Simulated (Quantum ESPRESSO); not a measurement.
# The valence band of TlClO3 as photoemission sees it, part 3 of 19

Wanted: projected DOS of TlClO3, weighted into photoemission and X-ray emission spectra, at several levels of theory.

Quantum ESPRESSO 7.5; DFT, PBEsol, plane waves, ultrasoft GBRV pseudopotentials, scalar-relativistic (the session's first sound run).

So far. Step 2 (The base run: self-consistent run): At this level the gap is 4.20 eV on the k-mesh of the self-consistent run, which can miss the band edges.

## Step 4: Projected DOS and spectra

projwfc.x splits the states by atom and shell, which the spectra need, since each shell has its own cross section.

The input, projwfc.in:

```
&projwfc
  prefix = 'pes'
  outdir = './tmp'
  filpdos = 'pes'
  ngauss = 0
  degauss = 0.00735
  DeltaE = 0.05
  Emin = -23.08
  Emax = 16.92
/
```

On the command line:

```bash
$ OMP_NUM_THREADS=1 mpirun -n 4 projwfc.x -nk 4 -in projwfc.in > projwfc.out
```

The log of the run:

```text
[banner, memory and clock lines left out]
Program PROJWFC v.7.5 starts

          URL

     ./tmp/pes.save/

     IMPORTANT: XC functional enforced from input :
     Exchange-correlation= PBESOL
                           (   1   4  10   8   0   0   0)
     Any further DFT definition will be discarded
     Please, verify this is what you really want

     G-vector sticks info

     Check: negative core charge=   -0.000007

     negative rho (up, down):  5.980E-02 0.000E+00

     Gaussian broadening (read from input): ngauss,degauss=   0    0.007350

     Calling projwave ....

  Problem Sizes
  natomwfc =           25
  nbnd     =           33
  nkstot   =           65
  npwx     =         2741
  nkb      =           75

     Atomic states used for projection
     (read from pseudopotential files):

     state #   1: atom   1 (Tl ), wfc  1 (l=2 m= 1)
     state #   2: atom   1 (Tl ), wfc  1 (l=2 m= 2)
     state #   3: atom   1 (Tl ), wfc  1 (l=2 m= 3)
     state #   4: atom   1 (Tl ), wfc  1 (l=2 m= 4)
     state #   5: atom   1 (Tl ), wfc  1 (l=2 m= 5)
     state #   6: atom   1 (Tl ), wfc  2 (l=0 m= 1)
     state #   7: atom   1 (Tl ), wfc  3 (l=1 m= 1)
     state #   8: atom   1 (Tl ), wfc  3 (l=1 m= 2)
     state #   9: atom   1 (Tl ), wfc  3 (l=1 m= 3)
     state #  10: atom   2 (Cl ), wfc  1 (l=0 m= 1)
     state #  11: atom   2 (Cl ), wfc  2 (l=1 m= 1)
     state #  12: atom   2 (Cl ), wfc  2 (l=1 m= 2)
     state #  13: atom   2 (Cl ), wfc  2 (l=1 m= 3)
     state #  14: atom   3 (O  ), wfc  1 (l=0 m= 1)
     state #  15: atom   3 (O  ), wfc  2 (l=1 m= 1)
     state #  16: atom   3 (O  ), wfc  2 (l=1 m= 2)
     state #  17: atom   3 (O  ), wfc  2 (l=1 m= 3)
     state #  18: atom   4 (O  ), wfc  1 (l=0 m= 1)
     state #  19: atom   4 (O  ), wfc  2 (l=1 m= 1)
     state #  20: atom   4 (O  ), wfc  2 (l=1 m= 2)
     state #  21: atom   4 (O  ), wfc  2 (l=1 m= 3)
     state #  22: atom   5 (O  ), wfc  1 (l=0 m= 1)
     state #  23: atom   5 (O  ), wfc  2 (l=1 m= 1)
     state #  24: atom   5 (O  ), wfc  2 (l=1 m= 2)
     state #  25: atom   5 (O  ), wfc  2 (l=1 m= 3)

 k =   0.0000000000  0.0000000000  0.0000000000
==== e(   1) =   -20.88773 eV ====
     psi = 0.456*[#  10]+0.125*[#  14]+0.125*[#  18]+0.125*[#  22]+0.038*[#  21]
          +0.029*[#  16]+0.029*[#  24]+0.026*[#  11]+0.010*[#  17]+0.010*[#  25]
          +0.006*[#   6]+0.005*[#  15]+0.005*[#  19]+0.005*[#  23]
    |psi|^2 = 0.993
==== e(   2) =   -15.72933 eV ====
     psi = 0.235*[#  14]+0.235*[#  18]+0.235*[#  22]+0.116*[#  12]+0.116*[#  13]
          +0.013*[#  21]+0.010*[#  16]+0.010*[#  24]+0.004*[#  17]+0.004*[#  25]
          +0.003*[#  15]+0.003*[#  19]+0.003*[#  23]
    |psi|^2 = 0.987
==== e(   3) =   -15.72933 eV ====
     psi = 0.235*[#  14]+0.235*[#  18]+0.235*[#  22]+0.116*[#  12]+0.116*[#  13]
          +0.013*[#  21]+0.010*[#  16]+0.010*[#  24]+0.004*[#  17]+0.004*[#  25]
          +0.003*[#  15]+0.003*[#  19]+0.003*[#  23]
    |psi|^2 = 0.987
==== e(   4) =    -7.55445 eV ====
     psi = 0.249*[#  10]+0.165*[#  14]+0.165*[#  18]+0.165*[#  22]+0.057*[#  11]
          +0.041*[#  21]+0.032*[#   6]+0.031*[#  16]+0.031*[#  24]+0.014*[#  15]
          +0.014*[#  19]+0.014*[#  23]+0.010*[#  17]+0.010*[#  25]
    |psi|^2 = 0.996
==== e(   5) =    -5.90685 eV ====
     psi = 0.438*[#   2]+0.438*[#   3]+0.055*[#   4]+0.055*[#   5]+0.002*[#  21]
          +0.002*[#  12]+0.002*[#  13]+0.002*[#  16]+0.002*[#  24]+0.001*[#  17]
          +0.001*[#  25]+0.001*[#  20]
    |psi|^2 = 1.000
==== e(   6) =    -5.90685 eV ====
     psi = 0.438*[#   2]+0.438*[#   3]+0.055*[#   4]+0.055*[#   5]+0.002*[#  21]
          +0.002*[#  12]+0.002*[#  13]+0.002*[#  16]+0.002*[#  24]+0.001*[#  17]
          +0.001*[#  25]+0.001*[#  20]
    |psi|^2 = 1.000
==== e(   7) =    -5.85102 eV ====
     psi = 0.999*[#   1]
    |psi|^2 = 1.000
==== e(   8) =    -5.83843 eV ====
     psi = 0.443*[#   4]+0.443*[#   5]+0.055*[#   2]+0.055*[#   3]
    |psi|^2 = 1.000
==== e(   9) =    -5.83843 eV ====
     psi = 0.443*[#   4]+0.443*[#   5]+0.055*[#   2]+0.055*[#   3]
    |psi|^2 = 1.000
==== e(  10) =    -3.97726 eV ====
     psi = 0.541*[#  11]+0.074*[#  21]+0.055*[#  16]+0.055*[#  24]+0.055*[#   6]
          +0.035*[#  15]+0.035*[#  19]+0.035*[#  23]+0.032*[#  10]+0.018*[#  17]
          +0.018*[#  25]+0.010*[#  14]+0.010*[#  18]+0.010*[#  22]+0.004*[#   7]

    |psi|^2 = 0.989
==== e(  11) =    -3.59557 eV ====
     psi = 0.122*[#  12]+0.122*[#  13]+0.101*[#  21]+0.084*[#  16]+0.084*[#  24]
          +0.075*[#  14]+0.075*[#  18]+0.075*[#  22]+0.050*[#  17]+0.050*[#  25]
          +0.035*[#  15]+0.035*[#  19]+0.035*[#  23]+0.033*[#  20]+0.005*[#   2]
          +0.005*[#   3]+0.001*[#   4]+0.001*[#   5]
    |psi|^2 = 0.990
==== e(  12) =    -3.59557 eV ====
     psi = 0.122*[#  12]+0.122*[#  13]+0.101*[#  21]+0.084*[#  16]+0.084*[#  24]
          +0.075*[#  14]+0.075*[#  18]+0.075*[#  22]+0.050*[#  17]+0.050*[#  25]
          +0.035*[#  15]+0.035*[#  19]+0.035*[#  23]+0.033*[#  20]+0.005*[#   2]
          +0.005*[#   3]+0.001*[#   4]+0.001*[#   5]
    |psi|^2 = 0.990
==== e(  13) =     0.21068 eV ====
     psi = 0.888*[#   6]+0.018*[#  14]+0.018*[#  18]+0.018*[#  22]+0.015*[#  11]
          +0.008*[#  15]+0.008*[#  19]+0.008*[#  23]+0.003*[#   7]+0.003*[#  10]
          +0.003*[#  21]+0.002*[#  16]+0.002*[#  24]
    |psi|^2 = 0.996
==== e(  14) =     0.61025 eV ====
     psi = 0.231*[#  20]+0.177*[#  17]+0.177*[#  25]+0.070*[#  16]+0.070*[#  24]
          +0.063*[#  15]+0.063*[#  19]+0.063*[#  23]+0.017*[#  21]+0.011*[#   8]
          +0.011*[#   9]
    |psi|^2 = 0.958
==== e(  15) =     0.61025 eV ====
     psi = 0.231*[#  20]+0.177*[#  17]+0.177*[#  25]+0.070*[#  16]+0.070*[#  24]
          +0.063*[#  15]+0.063*[#  19]+0.063*[#  23]+0.017*[#  21]+0.011*[#   8]
          +0.011*[#   9]
    |psi|^2 = 0.958
==== e(  16) =     1.47837 eV ====
     psi = 0.177*[#  15]+0.177*[#  19]+0.177*[#  23]+0.121*[#  21]+0.094*[#  16]
          +0.094*[#  24]+0.039*[#  17]+0.039*[#  25]+0.016*[#   8]+0.016*[#   9]
          +0.012*[#  20]+0.004*[#  12]+0.004*[#  13]
    |psi|^2 = 0.973
[...]
psi = 0.177*[#  15]+0.177*[#  19]+0.177*[#  23]+0.121*[#  21]+0.094*[#  16]
[...]
+0.012*[#  20]+0.004*[#  12]+0.004*[#  13]
[...]
psi = 0.251*[#  15]+0.251*[#  19]+0.251*[#  23]+0.092*[#  11]+0.076*[#  10]
[...]
psi = 0.332*[#  20]+0.249*[#  17]+0.249*[#  25]+0.083*[#  16]+0.083*[#  24]

[...]
+0.006*[#  22]
[...]
+0.004*[#  22]
[...]
+0.004*[#  22]
[...]
+0.011*[#  22]
[...]
+0.002*[#  10]+0.001*[#  12]+0.001*[#  13]
[...]
+0.013*[#   9]
[...]
+0.002*[#  11]
[...]
+0.014*[#   9]+0.004*[#  12]+0.004*[#  13]
[...]
+0.002*[#  14]+0.002*[#  18]+0.002*[#  22]
[...]
+0.002*[#  16]+0.002*[#  24]
[...]
+0.007*[#   6]+0.003*[#  15]+0.003*[#  19]+0.003*[#  23]
[...]
+0.004*[#  22]
[...]
+0.014*[#  18]+0.014*[#  22]+0.007*[#  10]+0.004*[#   6]
[...]
+0.010*[#  22]
[...]
+0.002*[#  10]+0.002*[#  15]+0.002*[#  19]+0.002*[#  23]
[...]
+0.003*[#  25]+0.001*[#  12]+0.001*[#  13]
[...]
+0.002*[#  16]+0.002*[#  24]+0.002*[#  21]
[...]
+0.002*[#  23]+0.002*[#  21]+0.001*[#  16]+0.001*[#  24]
[...]
+0.001*[#  18]+0.001*[#  22]+0.001*[#  17]+0.001*[#  25]
[...]
k =   0.0000000000 -0.2159232963  0.1310747757
[...]
+0.005*[#  23]+0.002*[#   6]
[...]
+0.001*[#   8]+0.001*[#   9]
[...]
+0.006*[#   9]+0.003*[#   7]
[...]
+0.001*[#  16]+0.001*[#  24]
[...]
+0.001*[#  11]
[...]
psi = 0.435*[#   4]+0.435*[#   5]+0.063*[#   2]+0.063*[#   3]
[...]
+0.003*[#   3]
[...]
+0.010*[#  21]
[...]
+0.002*[#   7]+0.001*[#  11]
[...]
+0.004*[#  16]+0.004*[#  24]+0.002*[#  17]+0.002*[#  25]
[...]
+0.010*[#  20]+0.005*[#  14]+0.005*[#  18]+0.005*[#  22]
[...]
+0.005*[#  22]
[...]
+0.009*[#  22]
[...]
+0.005*[#  14]+0.005*[#  18]+0.005*[#  22]+0.003*[#  20]
[...]
+0.002*[#   9]+0.001*[#  15]+0.001*[#  19]+0.001*[#  23]
[...]
+0.001*[#  11]+0.001*[#  20]+0.001*[#  12]+0.001*[#  13]
[...]
+0.002*[#  24]+0.001*[#  17]+0.001*[#  25]+0.001*[#  20]
[...]
+0.002*[#  20]+0.002*[#  15]+0.002*[#  19]+0.002*[#  23]
[...]
k =   0.0000000000 -0.3238849445  0.1966121635
[...]
+0.004*[#   6]+0.003*[#   7]
[...]
psi = 0.432*[#   2]+0.432*[#   3]+0.065*[#   4]+0.065*[#   5]
[...]
psi = 0.433*[#   4]+0.433*[#   5]+0.066*[#   2]+0.066*[#   3]
[...]
+0.001*[#   8]+0.001*[#   9]
[...]
k =   0.0000000000  0.4318465927 -0.2621495514
[...]
psi = 0.433*[#   2]+0.433*[#   3]+0.065*[#   4]+0.065*[#   5]
[...]
psi = 0.433*[#   4]+0.433*[#   5]+0.064*[#   2]+0.064*[#   3]
[...]
k =  -0.0934975300 -0.0539808241  0.1310747757
[...]
psi = 0.461*[#   4]+0.461*[#   5]+0.038*[#   2]+0.038*[#   3]
[...]
k =  -0.0934975300 -0.1619424722  0.1966121635
[...]
k =  -0.0934975300 -0.2699041204  0.2621495514
[...]
k =  -0.0934975300  0.4858274167 -0.1966121635
[...]
k =  -0.0934975300  0.3778657686 -0.1310747757
[...]
k =  -0.0934975300  0.2699041204 -0.0655373878
[...]
psi = 0.120*[#  12]+0.120*[#  13]+0.104*[#  21]+0.086*[#  16]+0.086*[# 
[... cut ...]
[...]
+0.005*[#  23]+0.004*[#  12]+0.004*[#  13]+0.001*[#   6]
[...]
+0.001*[#  19]+0.001*[#  23]
[...]
+0.002*[#  24]+0.001*[#   7]
[...]
k =   0.5609851797  0.3238849445 -0.3932243271
[...]
+0.006*[#  15]+0.006*[#  19]+0.006*[#  23]+0.004*[#   7]
[...]
+0.002*[#  11]+0.002*[#  21]+0.001*[#  16]+0.001*[#  24]
[...]
+0.001*[#  16]+0.001*[#  24]
[...]
psi = 0.269*[#   4]+0.269*[#   5]+0.231*[#   2]+0.231*[#   3]
[...]
+0.002*[#   4]+0.002*[#   5]+0.002*[#   8]+0.002*[#   9]
[...]
+0.001*[#   4]+0.001*[#   5]
[...]
+0.007*[#   9]+0.001*[#   4]+0.001*[#   5]
[...]
+0.003*[#  18]+0.003*[#  22]
[...]
+0.018*[#  21]+0.001*[#  12]+0.001*[#  13]
[...]
+0.006*[#  11]+0.003*[#  14]+0.003*[#  18]+0.003*[#  22]
[...]
+0.001*[#   9]+0.001*[#   7]
[...]
+0.002*[#   7]+0.001*[#  17]+0.001*[#  25]
[...]
+0.001*[#   9]+0.001*[#  17]+0.001*[#  25]
[...]
+0.002*[#  21]+0.002*[#  12]+0.002*[#  13]
[...]
+0.001*[#  21]
[...]
+0.002*[#  23]+0.002*[#  16]+0.002*[#  24]
[...]
k =   0.5609851797  0.2159232963 -0.3276869392
[...]
+0.001*[#   7]
[...]
+0.003*[#  23]
[...]
+0.001*[#   5]
[...]
+0.001*[#  19]+0.001*[#  23]
[...]
+0.001*[#  16]+0.001*[#  21]+0.001*[#  24]
[...]
+0.001*[#  11]
[...]
+0.004*[#   5]+0.003*[#  10]+0.002*[#   7]
[...]
+0.001*[#   4]+0.001*[#   5]
[...]
==== e(  12) =    -3.19528 eV ====
     psi = 0.119*[#  21]+0.106*[#  12]+0.106*[#  13]+0.097*[#  16]+0.097*[#  24]
[...]
+0.001*[#   6]
    |psi|^2 = 0.986
==== e(  13) =    -0.66971 eV ====
     psi = 0.412*[#   6]+0.096*[#  20]+0.074*[#  17]+0.074*[#  25]+0.067*[#  15]
[...]
+0.003*[#  22]+0.003*[#   7]+0.002*[#  12]+0.002*[#  13]
    |psi|^2 = 0.982
==== e(  14) =     0.15602 eV ====
     psi = 0.203*[#  20]+0.157*[#  17]+0.157*[#  25]+0.073*[#  15]+0.073*[#  19]
[...]
+0.017*[#  21]+0.002*[#   7]+0.002*[#  12]+0.002*[#  13]
    |psi|^2 = 0.962
==== e(  15) =     1.08560 eV ====
     psi = 0.243*[#   6]+0.122*[#  20]+0.106*[#  17]+0.106*[#  25]+0.074*[#  16]
[...]
+0.005*[#   9]+0.004*[#  10]+0.002*[#  14]+0.002*[#  18]+0.002*[#  22]

    |psi|^2 = 0.975
==== e(  16) =     1.74228 eV ====
     psi = 0.173*[#  15]+0.173*[#  19]+0.173*[#  23]+0.094*[#  21]+0.078*[#  16]
          +0.078*[#  24]+0.047*[#  17]+0.047*[#  25]+0.031*[#  20]+0.025*[#   6]
          +0.011*[#   8]+0.011*[#   9]+0.009*[#  12]+0.009*[#  13]+0.006*[#   7]
          +0.001*[#  11]+0.001*[#  14]+0.001*[#  18]+0.001*[#  22]
    |psi|^2 = 0.974
==== e(  17) =     1.99398 eV ====
     psi = 0.265*[#   6]+0.150*[#  15]+0.150*[#  19]+0.150*[#  23]+0.064*[#  21]
          +0.050*[#  16]+0.050*[#  24]+0.023*[#  17]+0.023*[#  25]+0.022*[#   7]
          +0.009*[#  20]+0.005*[#   8]+0.005*[#   9]+0.004*[#  12]+0.004*[#  13]
          +0.002*[#  11]
    |psi|^2 = 0.979
==== e(  18) =     2.63239 eV ====
     psi = 0.316*[#  20]+0.238*[#  17]+0.238*[#  25]+0.082*[#  16]+0.082*[#  24]
          +0.008*[#  15]+0.008*[#  19]+0.008*[#  23]+0.005*[#   8]+0.005*[#   9]
          +0.004*[#  21]
    |psi|^2 = 0.994
==== e(  19) =     2.92097 eV ====
     psi = 0.209*[#  15]+0.209*[#  19]+0.209*[#  23]+0.125*[#  11]+0.081*[#  10]
          +0.024*[#   6]+0.019*[#   7]+0.012*[#  20]+0.011*[#  17]+0.011*[#  25]
          +0.010*[#  16]+0.010*[#  24]+0.009*[#  21]+0.007*[#   8]+0.007*[#   9]

    |psi|^2 = 0.958
```

The job ended after 1.5 s (4 MPI ranks of Arm Neoverse V2, shared host; 6 s of CPU time).

This step gave:

| Quantity | Value |
| --- | --- |
| zero of energy | valence-band maximum |
| gap from the DOS mesh | 4.198 eV |
| share of occupied states in no projected shell | 0.012 of the occupied states in the window |

The DOS has structure finer than the step of the table below, so its rows give means over 1 eV, whole bins alone (the curve runs from -24.2 to 13.9 eV). Peaks (eV: height): total -23.9: 10.3, -18.8: 20.2, -8.9: 50.8, -6.3: 10.6; O 2p -6.3: 5.26, -2.7: 5.12, -1.4: 5.64, -0.5: 9.09; Tl 5d -8.9: 50.4; Cl 3p -18.8: 4.83, -6.9: 2.21, -6.3: 2.91, 6.4: 1.57; O 2s -23.9: 3.72, -18.8: 13.9, -10.7: 2.73, -6.3: 2.04.

Table of DOS by E, zero at the valence-band maximum; means over each step; 7 of 8 lines; values in states/eV/cell:

```
E (eV)   total     O 2p    Tl 5d    Cl 3p     O 2s    Tl 6s    Cl 3s
   -20       0        0        0        0        0        0        0
   -19    4.00    0.198  0.00131    0.956     2.76  0.00195   5.2e-5
   -18  4.1e-4   2.0e-5        0   9.5e-5   2.8e-4        0        0
   -17       0        0        0        0        0        0        0
   -16       0        0        0        0        0        0        0
   -15       0        0        0        0        0        0        0
   -14       0        0        0        0        0        0        0
   -13       0        0        0        0        0        0        0
   -12       0        0        0        0        0        0        0
   -11    1.97    0.311   0.0173    0.186    0.913  0.00743    0.501
   -10  0.0269  0.00426   9.4e-5  0.00206   0.0128   3.1e-4  0.00701
    -9    10.0   0.0466     9.92   0.0210   0.0103   5.4e-4  0.00476
    -8       0        0        0        0        0        0        0
    -7    2.85     1.26   0.0342     1.01    0.401   0.0273   0.0132
    -6    3.15     1.57   0.0163    0.858    0.614   0.0210   0.0111
    -5       0        0        0        0        0        0        0
    -4    1.53    0.676  0.00133   0.0230   0.0183    0.753  0.00139
    -3    2.35     1.90  0.00347   0.0150   0.0115    0.231  0.00126
    -2    2.73     2.14  0.00410   0.0397   0.0158    0.351  0.00429
    -1    4.11     3.37  0.00505   0.0683  0.00819    0.470   0.0110
     0    3.28     2.69  0.00167    0.198  0.00391   0.0916    0.143
     1       0        0        0        0        0        0        0
     2       0        0        0        0        0        0        0
     3       0        0        0        0        0        0        0
     4   0.323   0.0201        0   0.0212   0.0270  0.00191  0.00466
     5    3.01    0.446   5.5e-4    0.387    0.176   0.0209   0.0266
     6    4.50    0.992   5.1e-4     1.03    0.108   0.0108   0.0362
     7    3.65     1.14   2.8e-4    0.733   0.0829  0.00664    0.236
     8   0.519    0.199        0   0.0873  0.00993   6.3e-4   0.0633
     9       0        0        0        0        0        0        0
    10   0.505   0.0140        0  0.00517  0.00109   8.5e-5  0.00206
    11    2.41   0.0557        0   0.0189  0.00366   5.1e-4   0.0104
    12    2.27   0.0491        0   0.0117  0.00255   1.3e-4  0.00274
    13    3.66   0.0872        0   0.0203  0.00565   3.3e-4  0.00626
```

This run's widths, added to any smearing of the DOS itself: Gaussian 0.15 eV, Lorentzian 0.2 eV. The intensity by binding energy, zero at the valence-band maximum; values in % of the maximum within 13 eV:

```
binding energy (eV)  21.2 eV  40.8 eV   60 eV  1486.7 eV  5414.7 eV
                  0     32.3     5.03    4.90      0.663      0.545
                  2     47.8     8.23    7.88      0.758       1.03
                  4     16.1     2.62    2.54      0.891       1.57
                  6     23.8     2.89    3.11       1.09      0.595
                  8        -     2.15    2.17       2.03       2.00
                 10        -     1.44    1.49       1.47       1.40
                 12        -    0.228   0.246      0.237      0.208
                 14        -   0.0826  0.0880     0.0798     0.0710
                 16        -   0.0554  0.0647     0.0600     0.0454
                 18        -    0.194   0.294      0.306      0.151
                 20        -   0.0971   0.143      0.149     0.0772
                 22        -   0.0405  0.0532     0.0593     0.0402
                 24        -     3.04    4.17       5.61       3.98
```

Maxima picked by a test of local sharpness, so broad peaks and shoulders can be missing; peaks within 0.45 eV of a curve's cut are left out. Valence peaks, by row:

```
photon energy (eV)  binding energy (eV)  height (% of the maximum within 13 eV)  main shell  its share (%)
              21.2                6.377                                     100        O 2p           53.7
              21.2                3.827                                   22.66        O 2p          86.52
              21.2                2.677                                   54.95        O 2p          96.76
              21.2                2.077                                   50.06        O 2p          94.16
              21.2                1.427                                   65.89        O 2p          95.75
              21.2               0.4266                                   99.97        O 2p          93.89
              40.8                18.83                                   6.898        O 2s           79.6
              40.8                10.78                                   4.135        O 2p          38.93
              40.8                8.877                                     100       Tl 5d          99.59
              40.8                6.377                                   11.52        O 2p          84.18
              40.8                2.677                                   9.723        O 2p           98.7
              40.8                2.077                                   8.629        O 2p          98.59
              40.8                1.427                                   11.51        O 2p          98.92
              40.8               0.4266                                   17.09        O 2p          99.12
                60                18.83                                   10.98        O 2s          81.65
                60                10.78                                   5.421        O 2s          45.94
                60                8.877                                     100       Tl 5d          99.57
                60                6.377                                   12.47        O 2p          74.08
                60                2.677                                   9.267        O 2p          98.66
                60                2.077                                   8.262        O 2p          98.09
                60                1.427                                   10.99        O 2p          98.66
                60               0.4266                                   16.41        O 2p          98.35
              1487                18.83                                   11.63        O 2s          90.13
              1487                10.78                                   5.851        O 2s          49.79
              1487                8.877                                     100       Tl 5d          99.85
              1487                6.377                                   4.094        O 2s          57.49
              5415                18.83                                    5.33        O 2s           94.4
              5415                8.877                                     100       Tl 5d          99.92
```

(Continued in part 4 of 19.)

[Logs are printed without paths, hosts, clocks, repeated set-up lines and the standing remarks that a program may print on its own settings, such as how far it seeks lower states.]

[Hosts, paths, dates, database ids (printed as entryN), source tags and the programs' standing remarks are cut or masked in the printed files.]

[Maps of the electrostatic potential energy from the unnamed code leave out the sawtooth potential of an applied field or a dipole correction, so their vacuum need not be flat; work functions include it.]

[Peak lists hold at most the 14 tallest peaks of each spectrum; further lines can be left out.]
